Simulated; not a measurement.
## Effective band structure of Sc2Al

Wanted: the spectral function A(k,E) of Sc2Al along the parent's path.

Method: DFT, LDA, plane-wave PAW, default files, scalar-relativistic, in the first sound run; inputs show where later runs differ.

### Step 1. The structure

Symmetry: P6_3/mmc, No. 194, hexagonal system. Conventional cell: a = 4.893 Å, b = 4.893 Å, c = 6.161 Å, α = 90.00°, β = 90.00°, γ = 120.00°. Sc has 5 Al at 2.82 to 3.08 Å and 6 Sc at 3.22 Å nearest. Nearest to Sc lie 8 Sc at 3.08 to 3.22 Å and 6 Al at 3.22 Å. Nearest to Al lie 11 Sc at 2.82 to 3.22 Å. Farther neighbours are not listed.

### Step 2. Unfolding onto the small cell

The supercell folds the bands of 2 small cells together. Projecting each state on the small cell's wave vectors undoes that and gives the initial-state part of what angle-resolved photoemission maps, without matrix elements.

input.yaml

```yaml
crystal:
  lattice:
    - [4.8926114005, 0.0, 0.0]
    - [-2.4463057002, 4.2371257637, 0.0]
    - [0.0, 0.0, 6.16142057]
  atoms:
    - { symbol: Sc, position: [0.6666666667, 0.3333333333, 0.25] }
    - { symbol: Sc, position: [0.3333333333, 0.6666666667, 0.75] }
    - { symbol: Sc, position: [0.0, 0.0, 0.5] }
    - { symbol: Sc, position: [0.0, 0.0, 0.0] }
    - { symbol: Al, position: [0.6666666667, 0.3333333333, 0.75] }
    - { symbol: Al, position: [0.3333333333, 0.6666666667, 0.25] }
kpoints:
  mp_grid: { grid: [12, 12, 6] }
  band_path:
    path:
      - [[0.0, 0.0, 0.0], [0.5, 0.0, 0.0], [0.333333, 0.333333, 0.0], [0.0, 0.0, 0.0], [0.0, 0.0, 0.5], [0.5, 0.0, 0.5], [0.333333, 0.333333, 0.5], [0.0, 0.0, 0.5]]
      - [[0.5, 0.0, 0.5], [0.5, 0.0, 0.0]]
      - [[0.333333, 0.333333, 0.5], [0.333333, 0.333333, 0.0]]
    npoints: 5
scf:
  occupations: { method: fermi_dirac, width: 0.05 }
  n_extra_bands: 10
hamiltonian:
  xc: lda
  pseudopotentials: { kind: paw }
output:
  forces: true
  stress: true
  dos:
    projected: true
    de: 0.05
    e_range: [-30, 12]
    nscf_kmesh: { grid: [12, 12, 8] }
  fatbands: true
  eigenstates:
    kpoints:
      - [0.0, 0.0, 0.0]
      - [0.05, 0.0, 0.0]
      - [0.1, 0.0, 0.0]
      - [0.15, 0.0, 0.0]
      - [0.2, 0.0, 0.0]
      - [0.25, 0.0, 0.0]
      # [... 33 more points ...]
      - [0.0, 0.0, -0.14285714]
      - [0.0, 0.0, -0.07142857]
    e_range: [-9.0, 4.0]
    unfold: { supercell_matrix: [[1, 0, 0], [0, 1, 0], [0, 0, 2]] }
  write_density: true
  write_potential: true
  elf: true
  volumetric_format: npy
```

Command:

```console
$ dft run input.yaml --threads 4 --pin off --max-ram 10240MiB --backend cpu --events-out ev --progress --plain --runs-dir out
```

Numbers of over 12 decimals in the logs are rounded to 6 here.

The log of the run:

```text
scf.n_extra_bands = 10 over 25 filled bands (N_el = 50.0): the run solves 35 bands
Engine: dft, aarch64-unknown-linux-gnu
Pseudopotentials: kind: paw
Pseudopotential: Sc, paw, valence charge 11, recommended cutoff 420 eV (normal), Sc.paw
Pseudopotential: Al, paw, valence charge 3, recommended cutoff 420 eV (normal), Al.paw
Functional definition: SPW92
  exchange = slater_x
  correlation = pw_c
Crystal: 6 atoms, lattice volume = 127.730 Å³
Basis set: ecut = 420 eV, 2463 PW (Γ)
Bands: 35, of which v1, the nominal top of the filled ones, is band 25 counted from 1 (24 counted from 0)
Symmetry: 24 space group operations
Space group: P63/mmc (ITA 194), of the structure as read, at distance tolerance 5.0e-5 Å
k-points: 76 of 864
Non-local potential: Sc, projectors of the file, l = 0: 3, l = 1: 2, l = 2: 3, l = 3: 1
Non-local potential: Al, projectors of the file, l = 0: 2, l = 1: 2, l = 2: 1
PAW form: soft (Blöchl's): semilocal exchange-correlation on the pseudo side does not see the compensation charge
PAW frozen core: Sc, regenerated for the run's functional, and the local potential with it (the file was generated under x = pbe(κ = 0.804, μ = 0.219515), c = pbe(β = 0.066725))
PAW frozen core: Al, regenerated for the run's functional, and the local potential with it (the file was generated under x = pbe(κ = 0.804, μ = 0.219515), c = pbe(β = 0.066725))
PAW one-centre angular grid: Sc, 590 points (default); XC on 64 Gauss nodes
PAW one-centre angular grid: Al, 110 points (default); XC on 64 Gauss nodes
Initial density: superposition of atomic densities (neutral atoms: chi_scale 0, normalization atom), corrected by the library's trained network
Initial wavefunctions: pseudopotential atomic-orbital guess
Functional: x = slater, c = lda
SCF iter   1: F=—  HF=-9383.907199 eV  |F-HF|=—  |Δ(HF+E_count)|=         —  Δρ=5.00e-3  dr2=3.08e-2  ethr=1.77e-3  ⟨swp⟩=5.9  Hψ=11686  notcnv=0  defer=6
preconditioner: auto → Kerker (q_TF=auto, 2.333 Å⁻¹)  [metal: Δε(μ)=0.006 eV  Ē_g=3.659 eV  σ=0.050 eV  W_gap=0.03  n_scr=22 (ndim 8)  ℏωp=13.9 eV  f_vac=0.000  D(μ)=7.46/eV (n_scr^D=72)]
SCF iter   2: F=—  HF=-9383.902911 eV  |F-HF|=—  |Δ(HF+E_count)|=   4.29e-3  Δρ=2.65e-3  dr2=8.90e-3  ethr=6.16e-5  ⟨swp⟩=2.0  Hψ=3788  notcnv=0  defer=95
SCF iter   3: F=—  HF=-9383.902118 eV  |F-HF|=—  |Δ(HF+E_count)|=   7.92e-4  Δρ=4.60e-4  dr2=2.25e-4  ethr=1.78e-5  ⟨swp⟩=2.0  Hψ=2972  notcnv=0  defer=95
SCF iter   4: F=—  HF=-9383.902101 eV  |F-HF|=—  |Δ(HF+E_count)|=   1.76e-5  Δρ=1.33e-4  dr2=2.46e-5  ethr=4.50e-7  ⟨swp⟩=1.0  Hψ=2564  notcnv=0  defer=95
SCF iter   5: F=—  HF=-9383.902096 eV  |F-HF|=—  |Δ(HF+E_count)|=   4.94e-6  Δρ=1.48e-5  dr2=2.45e-7  ethr=4.92e-8  ⟨swp⟩=2.0  Hψ=2991  notcnv=0  defer=95
SCF iter   6: F=-9383.902096 eV  HF=-9383.902096 eV  |F-HF|=3.43e-9  |Δ(HF+E_count)|=   5.10e-9  Δρ=3.66e-6  dr2=1.33e-8  ethr=2.00e-10  ⟨swp⟩=11.4  Hψ=14628  notcnv=0
SCF 1 converged in 6 iterations: F = -9383.902096 eV  dr2 = 1.33e-8
  greatest PAW one-centre occupation: 0.998 electrons in one spin orbital (limit 2), on the Sc atom at site 3 (counted from 0), in its partial waves of l = 0
NSCF: frozen V_eff on 48 k-points
NSCF: frozen V_eff on 95 k-points
[...]
SCF converged after 6 iterations
Free energy (F): -9383.902096 eV
Harris-Foulkes:  -9383.902096 eV  (|F-HF|=3.43e-9)
Internal energy: -9383.838209 eV  (E = F + TS)
E sigma→0 (E₀):  -9383.870153 eV
Entropy (-TS):   -0.063887 eV (-10.648 meV/atom)
Fermi energy:    8.850660 eV
--- Per-component energies (eV) ---
  E_band       = -658.250888
  E_kinetic    = 1086.614514
  E_local      = -3637.391265  (includes V_loc(G=0)·N_el)
  E_nonlocal   = 368.705776
  E_hartree    = 1285.916857
  E_xc         = -490.115017
  E_vxc        = -571.434730  (∫ρ·V_xc dr)
  E_paw        = -4526.643116  (= ΣΔE_a)
  E_vpaw       = -476.579723  (= ΣTr[D̂ρ^β])
  E_aug_tail   = 0.000032  (compensation charges beyond the density's cutoff)
  E_ewald      = -3472.257114
  E_core_change = 1.331124  (= ΣΔE_core)
  E_smearing   = -0.063887  (= −TS)
  E_closure    = -0.000000  (closes the sum)
  Σ components = -9383.902096   (vs F -9383.902096, Δ=0.00e0)
--- Forces (eV/Å), atoms counted from 1 ---
  atom   1  Sc     0.00000000    -0.00000000    -0.00000000
  atom   2  Sc    -0.00000000     0.00000000     0.00000000
  atom   3  Sc     0.00000000     0.00000000     0.00000000
  atom   4  Sc     0.00000000    -0.00000000    -0.00000000
  atom   5  Al    -0.00000000     0.00000000    -0.00000000
  atom   6  Al     0.00000000    -0.00000000     0.00000000
  max |Σ_I F_I| component: 4.05e-18 eV/Å
--- Stress (GPa, compression-positive) ---
       -4.567067       0.000000      -0.000000
        0.000000      -4.567067       0.000000
       -0.000000       0.000000      -4.577861
  P = ⅓ Tr σ = -4.5707 GPa (-45.707 kbar)
--- Band table (eV; the first three rows and the last of 76) ---
  k-point 0: bands = [... 21 lower, 8.1802, 8.2199, 8.2199, 8.4744, 8.4744, 8.8018, 8.8018, 10.6630, ... 6 higher]
  k-point 1: bands = [... 21 lower, 7.9707, 7.9707, 8.2442, 8.6951, 8.6951, 8.8272, 8.8272, 10.6616, ... 6 higher]
  k-point 2: bands = [... 21 lower, 7.6629, 7.6629, 8.2432, 8.8907, 8.8907, 8.8943, 8.8943, 10.1676, ... 6 higher]
  k-point 75: bands = [... 21 lower, 6.4918, 8.2703, 8.2703, 9.1880, 9.1880, 9.4531, 9.4531, 9.9228, ... 6 higher]
```

Run time: 14 s. Hardware: 4 threads of Arm Neoverse V1, shared host; peak memory 0.61 GiB; 54 s of CPU time.

Numbers from this step:

* free energy: -9383.9021 eV
* energy at zero smearing: -9383.8702 eV
* smearing term TS: 0.06389 eV
* Fermi energy: 8.851 eV
* symmetry operations: 24
* pressure: -4.571 GPa
* zero of energy: Fermi level
* share of occupied states in no projected shell: 0.0069 of the occupied states in the window
* DOS at the Fermi level: 8.575 states/eV/cell

A(k,E), total over k along the path and E. Zero: Fermi level.

Ten even steps from '0' (0.01 eV⁻¹) to '9' (3.89 eV⁻¹), each cell a mean:
```
775445566653677741147666423334
102454555434101123311001687899
000145533320000000000000025421
002444456653100012211001134222
465311333356665676789776532454
954333200112359642113778865433
221244111001132344543111268759
354311210112543457753333334672
113000011124211110022112330025
000200000021000000002333200000
000121222310000000000000011100
000001111000000000000000000000
000000000000000000000110000000
001110000221100000002222210000
000013455200000000021000001111
000023210210000000110000000000
000210000021000001200000000000
003100000002200022000000000000
330000000000133310000000000000
000000000000000000000000000000
000000000000000000000000000000
000000000000000000000000000000
```
Columns: k along the path (Å⁻¹) from 0 to 4.21; rows upwards: E (eV) from -8.70 to 2.11.

Electronic bands along the path, in eV, zero at the Fermi level; # counts the bands kept:

| point | #5 | #6 | #7 | #8 | #9 | #10 | #11 | #12 |
| --- | --- | --- | --- | --- | --- | --- | --- | --- |
| Γ | -1.75 | -0.67 | -0.63 | -0.63 | -0.37 | -0.37 | -0.05 | -0.05 |
| 0.40 of the way | -1.57 | -1.52 | -0.55 | -0.53 | -0.40 | -0.21 | 0.03 | 0.12 |
| M | -1.17 | -1.12 | -1.01 | -0.77 | -0.64 | 0.24 | 0.35 | 0.80 |
| 0.40 of the way | -1.50 | -1.36 | -1.15 | -0.35 | -0.28 | -0.08 | 0.41 | 0.77 |
| K | -1.94 | -1.03 | -1.03 | -0.89 | -0.07 | 0.18 | 0.59 | 0.59 |
| 0.40 of the way | -2.00 | -1.34 | -0.73 | -0.47 | -0.17 | -0.06 | 0.12 | 0.51 |
| Γ | -1.75 | -0.67 | -0.63 | -0.63 | -0.37 | -0.37 | -0.05 | -0.05 |
| 0.40 of the way | -1.70 | -0.94 | -0.94 | -0.58 | -0.10 | -0.10 | -0.01 | -0.01 |
| A | -1.43 | -1.43 | -1.04 | -1.04 | 0.09 | 0.09 | 0.09 | 0.09 |
| 0.40 of the way | -1.25 | -1.25 | -0.88 | -0.88 | 0.14 | 0.14 | 0.20 | 0.20 |
| L | -1.09 | -1.09 | -0.82 | -0.82 | 0.18 | 0.18 | 0.48 | 0.48 |
| 0.60 of the way | -1.91 | -1.91 | -0.63 | -0.63 | 0.34 | 0.34 | 0.57 | 0.57 |
| H | -2.36 | -2.36 | -0.58 | -0.58 | 0.34 | 0.34 | 0.60 | 0.60 |
| 0.60 of the way | -1.28 | -1.28 | -0.87 | -0.87 | 0.16 | 0.16 | 0.23 | 0.23 |
| A | -1.43 | -1.43 | -1.04 | -1.04 | 0.09 | 0.09 | 0.09 | 0.09 |
| jump to L | -1.09 | -1.09 | -0.82 | -0.82 | 0.18 | 0.18 | 0.48 | 0.48 |
| 0.60 of the way | -1.49 | -0.80 | -0.70 | -0.60 | -0.59 | 0.16 | 0.61 | 0.71 |
| M | -1.17 | -1.12 | -1.01 | -0.77 | -0.64 | 0.24 | 0.35 | 0.80 |
| jump to H | -2.36 | -2.36 | -0.58 | -0.58 | 0.34 | 0.34 | 0.60 | 0.60 |
| 0.60 of the way | -2.30 | -1.32 | -0.82 | -0.82 | 0.19 | 0.21 | 0.60 | 0.60 |
| K | -1.94 | -1.03 | -1.03 | -0.89 | -0.07 | 0.18 | 0.59 | 0.59 |

Of the projections kept (Sc s, Sc d, Al s, Al p, not projected), the largest for each band there; the rest of the weight can lie on other orbitals:

| point | #5 | #6 | #7 | #8 | #9 | #10 | #11 | #12 |
| --- | --- | --- | --- | --- | --- | --- | --- | --- |
| Γ | Sc d 0.66 | Sc d 0.91 | Sc d 0.61 | Sc d 0.61 | Sc d 0.97 | Sc d 0.97 | Sc d 0.87 | Sc d 0.87 |
| M | Al p 0.75 | Sc d 0.74 | Al p 0.57 | Al p 0.91 | Sc d 0.72 | Sc d 0.91 | Sc d 0.92 | Sc d 0.96 |
| K | Sc d 0.46 | Al p 0.57 | Al p 0.57 | Sc d 0.81 | Al p 0.65 | Sc d 0.79 | Sc d 0.82 | Sc d 0.82 |
| Γ | Sc d 0.66 | Sc d 0.91 | Sc d 0.61 | Sc d 0.61 | Sc d 0.97 | Sc d 0.97 | Sc d 0.87 | Sc d 0.87 |
| A | Sc d 0.68 | Sc d 0.68 | Sc d 0.62 | Sc d 0.62 | Sc d 0.93 | Sc d 0.93 | Sc d 0.93 | Sc d 0.93 |
| L | Sc d 0.55 | Sc d 0.55 | Al p 0.56 | Al p 0.56 | Sc d 0.84 | Sc d 0.84 | Sc d 0.98 | Sc d 0.98 |

Peaks of A(k,E) at the labelled points: for each region the eleven nearest the zero at most, each over 6 % of that point's highest, and the highest may be left out; weight and spread sum the levels within three half widths or 0.3 eV, so near peaks share levels. Peaks of the spectral function, the first 40 of 47 rows:

| point | weight on | E (eV) | A (1/eV) | weight near the peak | rms spread of levels (eV) |
| --- | --- | --- | --- | --- | --- |
| Γ | total | -7.06 | 2.934 | 0.924 | 0 |
| Γ | total | -4.34 | 0.778 | 0.238 | 0 |
| Γ | total | -1.74 | 3.531 | 1.091 | 0 |
| Γ | total | -0.64 | 7.412 | 2.57 | 0.077 |
| Γ | total | -0.06 | 3.328 | 0.959 | 0 |
| Γ | total | 1.94 | 3.706 | 2.219 | 0.169 |
| M | total | -5.38 | 2.872 | 0.859 | 0 |
| M | total | -4.96 | 2.558 | 0.755 | 0 |
| M | total | -3.28 | 1.858 | 0.573 | 0 |
| M | total | -1.6 | 0.47 | 0.09 | 0 |
| M | total | -1.12 | 2.833 | 0.921 | 0.048 |
| M | total | -0.78 | 3.226 | 1.135 | 0.095 |
| M | total | 0.34 | 2.707 | 0.856 | 0.043 |
| M | total | 0.8 | 3.431 | 1.22 | 0.126 |
| M | total | 1.3 | 3.228 | 1.323 | 0.088 |
| M | total | 2.02 | 4.393 | 1.327 | 0.008 |
| K | total | -4.98 | 5.023 | 1.58 | 0 |
| K | total | -3.28 | 3.064 | 0.957 | 0 |
| K | total | -1.94 | 1.617 | 0.491 | 0 |
| K | total | -1.04 | 0.935 | 0.328 | 0.065 |
| K | total | 0.18 | 3.251 | 0.983 | 0.064 |
| K | total | 0.58 | 4.909 | 1.466 | 0 |
| K | total | 1.26 | 3.336 | 1.476 | 0.112 |
| K | total | 2 | 4.686 | 1.885 | 0.105 |
| A | total | -4.34 | 2.447 | 0.762 | 0 |
| A | total | -2.66 | 3.046 | 0.936 | 0 |
| A | total | -1.74 | 2.97 | 0.909 | 0 |
| A | total | -0.62 | 2.968 | 2.43 | 0.113 |
| A | total | -0.38 | 6.261 | 2.43 | 0.113 |
| A | total | -0.06 | 3.881 | 1.041 | 0 |
| A | total | 1.94 | 4.354 | 1.781 | 0.115 |
| L | total | -5.38 | 0.504 | 0.141 | 0 |
| L | total | -4.96 | 0.821 | 0.245 | 0 |
| L | total | -3.28 | 1.398 | 0.427 | 0 |
| L | total | -1.62 | 3.212 | 0.91 | 0 |
| L | total | -1.14 | 4.966 | 2.079 | 0.074 |
| L | total | -0.66 | 3.521 | 1.043 | 0.04 |
| L | total | 0.24 | 3.311 | 1.144 | 0.048 |
| L | total | 1.2 | 6.869 | 2.677 | 0.066 |
| L | total | 2.02 | 2.331 | 0.673 | 0.008 |

The DOS has structure finer than the step of the table below, so its rows give means over 1 eV, whole bins alone (the curve runs from -29.6 to 1.82 eV). Peaks (eV: height): total -27.8: 93.1, 0.1: 11.7; Sc 3d -0.8: 5.82, 0.1: 10.3, 1.1: 7.12, 1.5: 8.37; Al 3p -2.5: 1.60, -1.4: 2.76, -0.9: 3.66, 1.5: 0.660; Sc 4s -5.4: 0.655, -4.8: 0.566, -3.2: 0.820, -1.4: 0.567; Al 3s -4.8: 2.91.

* holds the states left over by the projection beside any projected weight of its own. The DOS by E, zero at the Fermi level; means over each step; values in states/eV/cell:

| E (eV) | total | Sc 3d | Al 3p | Sc 4s | Al 3s | Sc 4p* | Sc 3p |
| --- | --- | --- | --- | --- | --- | --- | --- |
| -29 | 0 | 0 | 0 | 0 | 0 | 0 | 0 |
| -28 | 24.0 | 0.0513 | 0.125 | 0.0455 | 0.0222 | 0 | 23.8 |
| -27 | 0 | 0 | 0 | 0 | 0 | 0 | 0 |
| -26 | 0 | 0 | 0 | 0 | 0 | 0 | 0 |
| -25 | 0 | 0 | 0 | 0 | 0 | 0 | 0 |
| -24 | 0 | 0 | 0 | 0 | 0 | 0 | 0 |
| -23 | 0 | 0 | 0 | 0 | 0 | 0 | 0 |
| -22 | 0 | 0 | 0 | 0 | 0 | 0 | 0 |
| -21 | 0 | 0 | 0 | 0 | 0 | 0 | 0 |
| -20 | 0 | 0 | 0 | 0 | 0 | 0 | 0 |
| -19 | 0 | 0 | 0 | 0 | 0 | 0 | 0 |
| -18 | 0 | 0 | 0 | 0 | 0 | 0 | 0 |
| -17 | 0 | 0 | 0 | 0 | 0 | 0 | 0 |
| -16 | 0 | 0 | 0 | 0 | 0 | 0 | 0 |
| -15 | 0 | 0 | 0 | 0 | 0 | 0 | 0 |
| -14 | 0 | 0 | 0 | 0 | 0 | 0 | 0 |
| -13 | 0 | 0 | 0 | 0 | 0 | 0 | 0 |
| -12 | 0 | 0 | 0 | 0 | 0 | 0 | 0 |
| -11 | 0 | 0 | 0 | 0 | 0 | 0 | 0 |
| -10 | 0 | 0 | 0 | 0 | 0 | 0 | 0 |
| -9 | 0 | 0 | 0 | 0 | 0 | 0 | 0 |
| -8 | 0 | 0 | 0 | 0 | 0 | 0 | 0 |
| -7 | 0.212 | 0.00127 | 0.00736 | 0.139 | 0.0638 | 0.00124 | 0 |
| -6 | 1.02 | 0.0409 | 0.0850 | 0.496 | 0.386 | 0.0154 | 0 |
| -5 | 2.58 | 0.498 | 0.172 | 0.457 | 1.39 | 0.0549 | 0 |
| -4 | 0.189 | 0.0623 | 0.00508 | 0.0140 | 0.104 | 0.00309 | 0 |
| -3 | 2.22 | 0.569 | 0.970 | 0.519 | 0.127 | 0.0373 | 0 |
| -2 | 3.08 | 1.22 | 1.26 | 0.419 | 0.121 | 0.0627 | 0 |
| -1 | 6.56 | 3.62 | 2.42 | 0.271 | 0.0511 | 0.205 | 0 |
| 0 | 6.42 | 5.43 | 0.522 | 0.133 | 0.0331 | 0.297 | 0 |
| 1 | 5.55 | 4.94 | 0.252 | 0.165 | 0.0291 | 0.165 | 0 |

Sums over each group's atoms; a table of it gives point samples, which can step over narrow peaks. The DOS of the group by E, zero at the Fermi level; 7 of 8 lines; values in states/eV:

| E (eV) | Sc3: Sc 3d | Sc1: Sc 3d | Al5: Al 3p | Al5: Al 3s | Sc3: Sc 4s | Sc1: Sc 4s | Sc1: Sc 3p |
| --- | --- | --- | --- | --- | --- | --- | --- |
| -29 | 0 | 0 | 0 | 0 | 0 | 0 | 0 |
| -28 | 0.0621 | 0.0481 | 0.307 | 0.0545 | 0.0625 | 0.0519 | 26.7 |
| -27 | 0 | 0 | 0 | 0 | 0 | 0 | 0 |
| -26 | 0 | 0 | 0 | 0 | 0 | 0 | 0 |
| -25 | 0 | 0 | 0 | 0 | 0 | 0 | 0 |
| -24 | 0 | 0 | 0 | 0 | 0 | 0 | 0 |
| -23 | 0 | 0 | 0 | 0 | 0 | 0 | 0 |
| -22 | 0 | 0 | 0 | 0 | 0 | 0 | 0 |
| -21 | 0 | 0 | 0 | 0 | 0 | 0 | 0 |
| -20 | 0 | 0 | 0 | 0 | 0 | 0 | 0 |
| -19 | 0 | 0 | 0 | 0 | 0 | 0 | 0 |
| -18 | 0 | 0 | 0 | 0 | 0 | 0 | 0 |
| -17 | 0 | 0 | 0 | 0 | 0 | 0 | 0 |
| -16 | 0 | 0 | 0 | 0 | 0 | 0 | 0 |
| -15 | 0 | 0 | 0 | 0 | 0 | 0 | 0 |
| -14 | 0 | 0 | 0 | 0 | 0 | 0 | 0 |
| -13 | 0 | 0 | 0 | 0 | 0 | 0 | 0 |
| -12 | 0 | 0 | 0 | 0 | 0 | 0 | 0 |
| -11 | 0 | 0 | 0 | 0 | 0 | 0 | 0 |
| -10 | 0 | 0 | 0 | 0 | 0 | 0 | 0 |
| -9 | 0 | 0 | 0 | 0 | 0 | 0 | 0 |
| -8 | 0 | 0 | 0 | 0 | 0 | 0 | 0 |
| -7 | 1.7e-4 | 1.7e-4 | 0.00229 | 0.0427 | 0.0477 | 0.0552 | 0 |
| -6 | 0.0130 | 0.0197 | 0.0834 | 0.363 | 0.215 | 0.287 | 0 |
| -5 | 0.188 | 0.176 | 0.167 | 1.19 | 0.190 | 0.258 | 0 |
| -4 | 0 | 0 | 0 | 0 | 0 | 0 | 0 |
| -3 | 0.271 | 0.381 | 1.24 | 0.147 | 0.434 | 0.295 | 0 |
| -2 | 0.439 | 0.515 | 1.04 | 0.115 | 0.235 | 0.152 | 0 |
| -1 | 1.49 | 2.00 | 2.52 | 0.0404 | 0.145 | 0.0631 | 0 |
| 0 | 4.20 | 3.10 | 0.681 | 0.0314 | 0.103 | 0.0720 | 0 |
| 1 | 2.59 | 1.94 | 0.191 | 0.0148 | 0.0604 | 0.138 | 0 |

Simulated valence spectra by photon energy, shown to 13 eV, since a deeper line would dwarf them at some energies; the 100 % can be that line's tail at the edge; this run's widths, added to any smearing of the DOS itself: Gaussian 0.15 eV, Lorentzian 0.05 eV plus 0.05 an eV of depth. Intensity against binding energy, zero at the Fermi level; values in % of the maximum within 13 eV:

| binding energy (eV) | 21.2 eV | 60 eV | 600 eV | 1486.7 eV | 8047.8 eV |
| --- | --- | --- | --- | --- | --- |
| -1.0 | 0.634 | 0.655 | 1.69 | 2.12 | 1.02 |
| -0.5 | 1.48 | 1.49 | 2.53 | 2.77 | 1.28 |
| 0.0 | 51.9 | 50.6 | 45.7 | 30.7 | 8.52 |
| 0.5 | 47.4 | 47.3 | 47.8 | 35.1 | 11.0 |
| 1.0 | 62.3 | 62.8 | 66.6 | 50.8 | 18.3 |
| 1.5 | 46.9 | 47.7 | 56.1 | 51.1 | 31.5 |
| 2.0 | 20.8 | 21.6 | 30.9 | 34.7 | 27.8 |
| 2.5 | 18.5 | 19.6 | 32.0 | 39.4 | 34.1 |
| 3.0 | 12.8 | 13.9 | 27.6 | 38.9 | 39.3 |
| 3.5 | 2.99 | 3.25 | 8.00 | 12.0 | 11.3 |
| 4.0 | 1.89 | 2.06 | 6.87 | 11.5 | 10.4 |
| 4.5 | 10.4 | 11.3 | 34.6 | 61.3 | 59.7 |
| 5.0 | 9.01 | 10.2 | 40.7 | 77.2 | 80.4 |
| 5.5 | 3.85 | 4.72 | 26.7 | 53.9 | 60.5 |
| 6.0 | 1.75 | 2.31 | 17.0 | 35.5 | 41.6 |
| 6.5 | 0.869 | 1.21 | 11.0 | 23.2 | 27.5 |
| 7.0 | 0.393 | 0.545 | 5.48 | 10.8 | 11.5 |
| 7.5 | 0.204 | 0.278 | 3.10 | 5.31 | 4.13 |
| 8.0 | 0.143 | 0.203 | 2.68 | 4.33 | 2.76 |
| 8.5 | 0.109 | 0.164 | 2.57 | 4.03 | 2.27 |
| 9.0 | 0.0877 | 0.141 | 2.56 | 3.96 | 2.05 |
| 9.5 | 0.0725 | 0.126 | 2.61 | 3.99 | 1.94 |
| 10.0 | 0.0612 | 0.116 | 2.69 | 4.09 | 1.90 |
| 10.5 | 0.0525 | 0.109 | 2.80 | 4.23 | 1.91 |
| 11.0 | 0.0457 | 0.104 | 2.93 | 4.41 | 1.94 |
| 11.5 | - | 0.102 | 3.08 | 4.63 | 2.00 |
| 12.0 | - | 0.100 | 3.25 | 4.88 | 2.08 |
| 12.5 | - | 0.100 | 3.45 | 5.17 | 2.17 |

Maxima picked by a test of local sharpness, so broad peaks and shoulders can be missing; peaks within 0.45 eV of a curve's cut are left out. Valence peaks, by row:

| photon energy (eV) | binding energy (eV) | height (% of the maximum within 13 eV) | main shell | its share (%) |
| --- | --- | --- | --- | --- |
| 21.2 | 4.7 | 14.96 | Sc 3d | 88.11 |
| 21.2 | 1.35 | 57.65 | Sc 3d | 97.61 |
| 21.2 | 0.8 | 100 | Sc 3d | 98.45 |
| 21.2 | 0.1 | 72.26 | Sc 3d | 99.41 |
| 60 | 27.85 | 28.99 | Sc 3p | 98.15 |
| 60 | 4.7 | 16.34 | Sc 3d | 77.83 |
| 60 | 1.35 | 58.42 | Sc 3d | 92.98 |
| 60 | 0.8 | 100 | Sc 3d | 95.03 |
| 60 | 0.1 | 70.48 | Sc 3d | 98.37 |
| 600 | 27.85 | 1480 | Sc 3p | 99.92 |
| 600 | 4.75 | 54.77 | Al 3s | 69.04 |
| 600 | 2.45 | 32.24 | Sc 3d | 43.31 |
| 600 | 2.15 | 31.91 | Sc 3d | 47.97 |
| 600 | 1.35 | 66.21 | Sc 3d | 65.78 |
| 600 | 0.8 | 100 | Sc 3d | 76.19 |
| 600 | 0.1 | 63.58 | Sc 3d | 87.42 |
| 1487 | 27.85 | 2208 | Sc 3p | 99.93 |
| 1487 | 4.75 | 100 | Al 3s | 80.34 |
| 1487 | 2.95 | 39.34 | Sc 4s | 44.54 |
| 1487 | 2.5 | 39.67 | Sc 4s | 33.64 |
| 1487 | 1.35 | 57.3 | Sc 3d | 41.8 |
| 1487 | 0.8 | 70.85 | Sc 3d | 59.14 |
| 1487 | 0.1 | 42.99 | Sc 3d | 71.12 |
| 8048 | 27.85 | 879.5 | Sc 3p | 99.83 |
| 8048 | 4.75 | 100 | Al 3s | 81.26 |
| 8048 | 3 | 39.64 | Sc 4s | 74.01 |
| 8048 | 1.4 | 32.46 | Sc 4s | 72 |
| 8048 | 0.85 | 19.87 | Sc 4s | 49.17 |
| 8048 | 0.15 | 13.2 | Sc 4s | 56.8 |

[end of part 1 of 2]

[Logs are printed without paths, hosts, clocks, repeated set-up lines and the standing remarks that a program may print on its own settings, such as how far it seeks lower states.]

[Hosts, paths, dates, database ids (printed as entryN), source tags and the programs' standing remarks are cut or masked in the printed files.]

[Maps of the electrostatic potential energy from the program leave out the sawtooth potential of an applied field or a dipole correction, so their vacuum need not be flat; work functions include it.]
